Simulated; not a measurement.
Wanted: a high index at 1550 nm with the onset over 1.2 eV, as computed with an electronic-structure code, PBE, independent particles, without spin-orbit coupling.

Problem. Which candidate fits best?
A. TlBr (Pm-3m)
B. HfSiO4 (I4_1/amd)
C. SrO (Fm-3m)
D. AlAs (F-43m)
E. CdSe (P6_3mc)

Solution. D. AlAs: onset 2.13 eV, n(1550 nm) = 3.19, ε∞ 9.87; SrO: onset 3.38 eV, n(1550 nm) = 2.00, ε∞ 3.95; TlBr: onset 1.90 eV, n(1550 nm) = 2.60, ε∞ 6.59; HfSiO4: onset 5.83 eV, n(1550 nm) = 2.00, ε∞ 3.98/4.24; CdSe: onset 0.77 eV, n(1550 nm) = 2.98, ε∞ 7.85/7.82. Onset means α over 10⁴ cm⁻¹ along the first axis, or the direct gap if that lies higher, at a semilocal gap, which is as a rule too small; an indirect gap lets a real crystal absorb weakly lower down.

Wall times in the study that this comes from, which may hold more runs than are used here (PBE, cutoff 420 eV), on shared hosts:

| run | formula | atoms | k-mesh | dense mesh | hardware | wall time |
| --- | --- | --- | --- | --- | --- | --- |
| SCF and bands | SrO | 2 | 8×8×8 | – | 4 threads of Intel Xeon Platinum 8488C (Sapphire Rapids) | 0.47 s |
| SCF and optical response | SrO | 2 | 8×8×8 | 10×10×10 | 4 threads of Intel Xeon Platinum 8488C (Sapphire Rapids) | 3.1 s |
| SCF and bands | TlBr | 2 | 6×6×6 | – | 4 threads of Arm Neoverse V1 | 1.4 s |
| SCF and optical response | TlBr | 2 | 6×6×6 | 8×8×8 | 4 threads of Arm Neoverse V1 | 6.3 s |
| SCF and bands | AlAs | 2 | 7×7×7 | – | 4 threads of Intel Xeon 6975P-C (Granite Rapids) | 1.7 s |
| SCF and optical response | AlAs | 2 | 7×7×7 | 8×8×8 | 4 threads of Intel Xeon 6975P-C (Granite Rapids) | 2.5 s |
| SCF and bands | HfSiO4 | 12 | 5×5×5 | – | 4 threads of Arm Neoverse V2 | 6.9 s |
| SCF and optical response | HfSiO4 | 12 | 5×5×5 | 5×5×5 | 4 threads of Arm Neoverse V2 | 73 s |
| SCF and bands | CdSe | 4 | 7×7×4 | – | 4 threads of Arm Neoverse V2 | 5.3 s |
| SCF and optical response | CdSe | 4 | 7×7×4 | 6×6×3 | 4 threads of Arm Neoverse V2 | 47 s |
